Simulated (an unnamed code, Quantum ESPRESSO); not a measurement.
# BeS (F-43m): what a setting does to the phonons, part 5 of 5

Which settings are enough for the phonons of BeS (F-43m)?

Quantum ESPRESSO 7.5; DFT LDA, scalar-relativistic, plane waves, PseudoDojo norm-conserving pseudopotentials.

So far. Step 24 (Zone-centre response, k mesh 12×12×12): The highest optical mode without the LO-TO term lies at 593.6 cm⁻¹, -0.0 from the run before. Step 25 (The series together: k divisions): The optical modes lie up to 4.5 cm⁻¹ from the reference run of the series, and 0.01 cm⁻¹ in the run next to it. These are the frequencies of ph.x before the sum rule.

The database entry behind the starting cell differs from later determinations by our own check (0.1 to 0.3 % short, probably kX units), so it need not match the best structure at ambient conditions.

**26. A second program**

A second program on the same cell, potentials, cutoff and meshes tests the implementation of the phonon response, not its convergence. Its field response is summed in its own way. Its k mesh is centred on Γ.

This step: DFT LDA, scalar-relativistic, plane waves, PseudoDojo norm-conserving pseudopotentials (unnamed code).

input.yaml reads:

```yaml
crystal:
  lattice:
    - [-2.397874952, 0.0, 2.397874952]
    - [0.0, 2.397874952, 2.397874952]
    - [-2.397874952, 2.397874952, 0.0]
  atoms:
    - { symbol: Be, position: [0.0, 0.0, 0.0] }
    - { symbol: S, position: [0.25, 0.25, 0.25] }
kpoints:
  mp_grid: { grid: [8, 8, 8] }
hamiltonian:
  xc: lda
  pseudopotentials: { kind: nc, accuracy: standard }
scf:
  occupations: { method: fixed }
output:
  eigenvalues: true
basis:
  ecutwfc: 1197.301
phonons:
  method: dfpt
  dielectric: true
  rigid_motions: translations
  raman: true
```

Launch:

```
$ dft run input.yaml --threads 4 --pin off --max-ram 8192MiB --backend cpu --events-out ev --progress --plain --runs-dir out
```

Output:

```text
Engine: dft, aarch64-unknown-linux-gnu
Pseudopotentials: kind: nc
Pseudopotential: Be, nc, valence charge 4, recommended cutoff 1197.300995 eV (normal), Be.nc.paw (PseudoDojo's, or run here from an input of PseudoDojo's; its table is named by hamiltonian.pseudopotentials.accuracy)
Pseudopotential: S, nc, valence charge 6, recommended cutoff 734.707429 eV (normal), S.nc.paw (PseudoDojo's, or run here from an input of PseudoDojo's; its table is named by hamiltonian.pseudopotentials.accuracy)
Functional definition: SPW92
  exchange = slater_x
  correlation = pw_c
Crystal: 2 atoms, lattice volume = 27.575 Å³
Basis set: ecut = 1197.301 eV, 2637 PW (Γ), exchange–correlation on 80×80×80 points (8 copies of the dense FFT grid, shifted against one another)
Bands: 9, of which v1, the nominal top of the filled ones, is band 5 counted from 1 (4 counted from 0)
Symmetry: 24 space group operations
k-points: 95 of 512 (irreducible under 4 space group operations, time reversal used)
Non-local potential: Be, projectors of the file, l = 0: 2, l = 1: 2
Non-local potential: S, projectors of the file, l = 0: 2, l = 1: 2, l = 2: 2
Initial density: superposition of atomic densities (chi_scale 0.1, normalization cell, long waves kept (reshape's long-wave potential 0.00 eV rms))
Initial wavefunctions: pseudopotential atomic-orbital guess
Functional: x = slater, c = lda
SCF iter   1: F=—  HF=-679.799547 eV  |F-HF|=—  |Δ(HF+E_count)|=         —  Δρ=5.27e-2  dr2=7.51e-1  ethr=3.10e-3  ⟨swp⟩=5.0  Hψ=6206  notcnv=0  defer=148
preconditioner: auto → none  [insulator: Δε(μ)=3.111 eV  Ē_g=12.889 eV  n_scr=8 (ndim 8)  ℏωp=20.0 eV  f_vac=0.000  ε∞_Penn≈3.4]
SCF iter   2: F=—  HF=-679.532097 eV  |F-HF|=—  |Δ(HF+E_count)|=   2.67e-1  Δρ=2.04e-2  dr2=9.51e-2  ethr=3.10e-3  ⟨swp⟩=2.5  Hψ=1906  notcnv=0  defer=173
SCF iter   3: F=—  HF=-679.500196 eV  |F-HF|=—  |Δ(HF+E_count)|=   3.19e-2  Δρ=2.87e-3  dr2=9.05e-4  ethr=9.51e-4  ⟨swp⟩=3.3  Hψ=1476  notcnv=0  defer=179
SCF iter   4: F=—  HF=-679.500146 eV  |F-HF|=—  |Δ(HF+E_count)|=   4.96e-5  Δρ=8.48e-4  dr2=1.14e-4  ethr=9.05e-6  ⟨swp⟩=3.3  Hψ=1492  notcnv=0  defer=181
SCF iter   5: F=—  HF=-679.500139 eV  |F-HF|=—  |Δ(HF+E_count)|=   7.70e-6  Δρ=4.22e-5  dr2=2.57e-7  ethr=1.14e-6  ⟨swp⟩=2.1  Hψ=1210  notcnv=0  defer=179
SCF iter   6: F=—  HF=-679.500137 eV  |F-HF|=—  |Δ(HF+E_count)|=   2.19e-6  Δρ=6.93e-6  dr2=4.36e-9  ethr=2.57e-9  ⟨swp⟩=2.5  Hψ=1240  notcnv=0  defer=92
SCF iter   7: F=-679.500137 eV  HF=-679.500137 eV  |F-HF|=3.56e-11  |Δ(HF+E_count)|=   1.62e-9  Δρ=4.36e-7  dr2=6.09e-11  ethr=1.00e-12  ⟨swp⟩=9.6  Hψ=6864  notcnv=0
SCF 1 converged in 7 iterations: F = -679.500137 eV  dr2 = 6.09e-11
DFPT response loops at Γ: preconditioner auto → none (the input reference at scf.mixing.eps_inf says where Resta's filter doesn't serve); β = 0.50; Broyden in place of MSR1
── the response to a field inside a basis, on 10×10×10 k-points: an SCF that follows is theirs, and a resumed run solves both again ──
Bands: 6, of which v1, the nominal top of the filled ones, is band 5 counted from 1 (4 counted from 0)
k-points: 110
Initial density: handed on by an earlier stage of this run
Initial wavefunctions: pseudopotential atomic-orbital guess (no wavefunctions were taken with the density)
Eigensolver: Dense (110 Hₖ)
SCF iter   1: F=—  HF=-679.499573 eV  |F-HF|=—  |Δ(HF+E_count)|=         —  Δρ=3.80e-5  dr2=1.13e-7  ethr=1.00e-1
preconditioner: auto → none  [insulator: Δε(μ)=2.996 eV  Ē_g=10.469 eV  n_scr=8 (ndim 8)  ℏωp=20.0 eV  f_vac=0.000  ε∞_Penn≈4.6]
SCF iter   2: F=—  HF=-679.499573 eV  |F-HF|=—  |Δ(HF+E_count)|=   3.03e-8  Δρ=1.83e-5  dr2=1.34e-8  ethr=1.13e-9
SCF iter   3: F=—  HF=-679.499573 eV  |F-HF|=—  |Δ(HF+E_count)|=   1.56e-8  Δρ=5.75e-6  dr2=1.42e-9  ethr=1.34e-10
SCF iter   4: F=-679.499573 eV  HF=-679.499573 eV  |F-HF|=4.43e-12  |Δ(HF+E_count)|=   1.71e-9  Δρ=3.44e-7  dr2=6.59e-12  ethr=1.42e-11
SCF 1 converged in 4 iterations: F = -679.499573 eV  dr2 = 6.59e-12
DFPT response loops at Γ: mixed as the last ones told, above
DFPT response loops at Γ: mixed as the last ones told, above
SCF converged after 7 iterations
Free energy (F): -679.500137 eV
Harris-Foulkes:  -679.500137 eV  (|F-HF|=3.56e-11)
Internal energy: -679.500137 eV  (E = F + TS)
E sigma→0 (E₀):  -679.500137 eV
Fermi energy:    5.756501 eV
--- Per-component energies (eV) ---
  E_band       = -179.253019
  E_kinetic    = 341.157998
  E_local      = -371.838454  (includes V_loc(G=0)·N_el)
  E_nonlocal   = -183.659874
  E_hartree    = 101.112635
  E_xc         = -150.555946
  E_vxc        = -167.138014  (∫ρ·V_xc dr)
  E_ewald      = -415.716496
  E_smearing   = -0.000000  (= −TS)
  E_closure    = 0.000000  (closes the sum)
  Σ components = -679.500137   (vs F -679.500137, Δ=0.00e0)
--- Band table (eV; the first three rows and the last of 95) ---
  k-point 0: bands = ["-91.5169", "-8.1384", "5.7565", "5.7565", "5.7565", "11.2680", "11.2680", "11.2680", "11.7024"]
  k-point 1: bands = ["-91.5169", "-7.9524", "4.4978", "5.5426", "5.5426", "11.2578", "11.6406", "11.6406", "12.9872"]
  k-point 2: bands = ["-91.5168", "-7.4368", "2.3056", "5.1215", "5.1215", "11.2528", "12.1976", "12.1976", "15.0872"]
  k-point 94: bands = ["-91.5168", "-5.8441", "0.5499", "2.9676", "2.9676", "8.5870", "10.5209", "18.5698", "18.5698"]
--- Phonons (Γ-DFPT): 2 representative perturbations + reference, on 95 of 512 k-points (Σ response iterations 6) ---
  k mesh reduced under 4 symmetry operations, with k and −k counted as one. Each operation leaves every solved perturbation unchanged. A smaller set is not considered because the run solves the response to a homogeneous field
  ASR residual: 2.643e-4 → 0.000e0 eV/Å²; symmetrization residual: 3.265e-7 eV/Å²
  ASR residual per site (eV/Å²): 2.64e-4 8.60e-5
  Γ frequencies (cm⁻¹): 0.00 0.00 0.00 593.61 593.61 593.61
  ε∞ (high-frequency dielectric tensor):
        5.436178    -0.000000     0.000000
       -0.000000     5.436178    -0.000000
        0.000000    -0.000000     5.436178
  ε⁰ (static dielectric tensor: ions relaxed, cell fixed):
        7.144102    -0.000000     0.000000
       -0.000000     7.144102    -0.000000
        0.000000    -0.000000     7.144102
  ε⁰ − ε∞ (ionic part):
        1.707925    -0.000000     0.000000
       -0.000000     1.707925     0.000000
        0.000000     0.000000     1.707925
  softest optical mode at Γ: 593.61 cm⁻¹; the repairs (sum rule, projections) moved no ω² at Γ by more than (2.83 cm⁻¹)²
  Born effective charges Z* (e; rows j = field, columns β = displacement):
    site 0:
         1.54028   -0.00000    0.00000
        -0.00000    1.54028    0.00000
         0.00000    0.00000    1.54028
    site 1:
        -1.54028    0.00000   -0.00000
         0.00000   -1.54028   -0.00000
        -0.00000   -0.00000   -1.54028
  Z* charge neutrality: 1.561e-4 e pre-enforcement
  solved inside a basis spanned on kpoints, on 10×10×10 k-points transformed towards the longest dipole: ε∞ is read to err by 1.4e-2, Z* by 6.4e-3 e (field_mesh: kpoints solves on kpoints); Z* is corrected for what the basis lacks
  Raman tensors (in the event stream and the table raman_tensors.tsv): an entry may err by 1.2e-3 Å², one of the second-order susceptibility by 2.7e-3 pm/V (basis, points and sum rule); their sum over the sites missed zero by 6.763e-6 Å² ahead of its enforcement
  optical modes at Γ without the LO–TO term, one row a degenerate level:
      ω (cm⁻¹)  modes    IR ((D/Å)²/amu)  static Raman (Å⁴/amu)  depolarisation
        593.61      3            23.3420                49.6706           0.750
  optical modes at Γ + LO–TO along q̂ = [1.0000, 0.0000, 0.0000]:
      ω (cm⁻¹)  modes    IR ((D/Å)²/amu)  static Raman (Å⁴/amu)  depolarisation
        593.61      2            15.5613                33.1137           0.750
        680.50      1             7.7807                23.2435           0.750
  optical modes at Γ + LO–TO along q̂ = [0.0000, 1.0000, 0.0000]:
      ω (cm⁻¹)  modes    IR ((D/Å)²/amu)  static Raman (Å⁴/amu)  depolarisation
        593.61      2            15.5613                33.1137           0.750
        680.50      1             7.7807                23.2435           0.750
  optical modes at Γ + LO–TO along q̂ = [0.0000, 0.0000, 1.0000]:
      ω (cm⁻¹)  modes    IR ((D/Å)²/amu)  static Raman (Å⁴/amu)  depolarisation
        593.61      2            15.5613                33.1137           0.750
        680.50      1             7.7807                23.2435           0.750
```

Run time: 96 s. Hardware: 4 threads of Arm Neoverse N1, shared host; peak memory 0.88 GiB.

This step gave:

```
sum-rule residual before enforcement             : 2.64e-4 eV/Å²
miss of the charge sum rule                      : 1.56e-4 e
estimated error of the dielectric tensor         : 0.01355
estimated error of the Born charges              : 0.006450 e
mean high-frequency dielectric constant          : 5.436
largest Born charge in size (third of the trace) : 1.540 e
mean static dielectric constant                  : 7.144
```

Transverse modes. Infrared lines, with heights relative to the strongest:

```tsv
position (cm⁻¹)	label	IR intensity ((D/Å)²/amu), degenerate modes summed, relative
594	T2	100
```

Activity x (w_L - w)^4 (n + 1)/w, 532 nm, 300 K. Lines of the Raman spectrum (strongest = 100):

```tsv
position (cm⁻¹)	label	Stokes intensity, strongest 100
594	T2	100
```

**27. The two compared: QE PseudoDojo and the unnamed code, PseudoDojo**

Numbers from this step:

```
root-mean-square difference : 0.01 cm⁻¹
largest difference          : 0.01 cm⁻¹
```

Frequencies side by side, by row:

```tsv
q (reciprocal lattice)	mode	QE PseudoDojo (cm⁻¹)	unnamed code, PseudoDojo (cm⁻¹)
0 0 0	1	0	0
0 0 0	2	0	0
0 0 0	3	0	0
0 0 0	4	593.6	593.6
0 0 0	5	593.6	593.6
0 0 0	6	593.6	593.6
```

The two runs side by side. Further quantities:

```tsv
quantity	QE PseudoDojo	unnamed code, PseudoDojo
mean ε∞	5.467	5.436
largest Born charge in size (e; the first before, the second after the charge sum rule)	1.549	1.54
```

At the zone centre the largest difference (acoustic modes at Γ apart) is 0.002 % of the highest mode.

**28. Results**

```
space group after relaxation                                           : F-43m
volume per atom                                                        : 13.8 Å³
gap on the k-mesh                                                      : 2.83 eV
highest optical zone-centre mode (no LO-TO term)                       : 593.6 cm⁻¹
highest mode moved by the LO-TO term                                   : 680.5 cm⁻¹
mean high-frequency dielectric constant                                : 5.47
largest Born charge in size (third of the trace)                       : 1.55 e
mean static dielectric constant                                        : 7.18
imaginary optical modes at the zone centre (no q mesh in this session) : none
shift between the two tightest values of k divisions                   : 0.0100 cm⁻¹
largest difference from the unnamed code, PseudoDojo                             : 0.01 cm⁻¹
```

The step to the tightest k divisions moves no mode (acoustic ones at Γ apart) by more than 0.05 cm⁻¹, and from k divisions 6 on these modes hold within 1 cm⁻¹ of the tightest run. Over the series in k divisions the highest listed mode runs from 593.6 to 598.0 cm⁻¹. Over the series in alpha_mix the highest listed mode runs from 593.6 to 593.6 cm⁻¹. At the LDA level the optical modes of BeS (F-43m) at the zone centre (no LO-TO term) lie at 594 cm⁻¹. Along the directions run, the highest mode that the macroscopic field moves lies at 680 cm⁻¹. Lattice motion raises the mean dielectric constant from 5.467 to 7.184. The Born charge of Be is 1.540 e against a formal charge of +2: moving the atom carries less polarisation than a rigid ion would, as is usual in tetrahedral, largely covalent crystals. The Lyddane-Sachs-Teller relation holds: (ωLO/ωTO)² is 1.31 and ε₀/ε∞ is 1.31. QE PseudoDojo and the unnamed code, PseudoDojo agree to 0.01 cm⁻¹ (0.002 % of the highest mode compared) on all solved modes but the acoustic ones at Γ, without the LO-TO term. These are harmonic frequencies at zero temperature: anharmonic shifts and linewidths and thermal expansion are left out.

[Host names and launcher messages were left out of these logs when they were recorded.]

[Logs are printed without paths, hosts, clocks, repeated set-up lines and the standing remarks that a program may print on its own settings, such as how far it seeks lower states.]

[Hosts, paths, dates, database ids (printed as entryN), source tags and the programs' standing remarks are cut or masked in the printed files.]
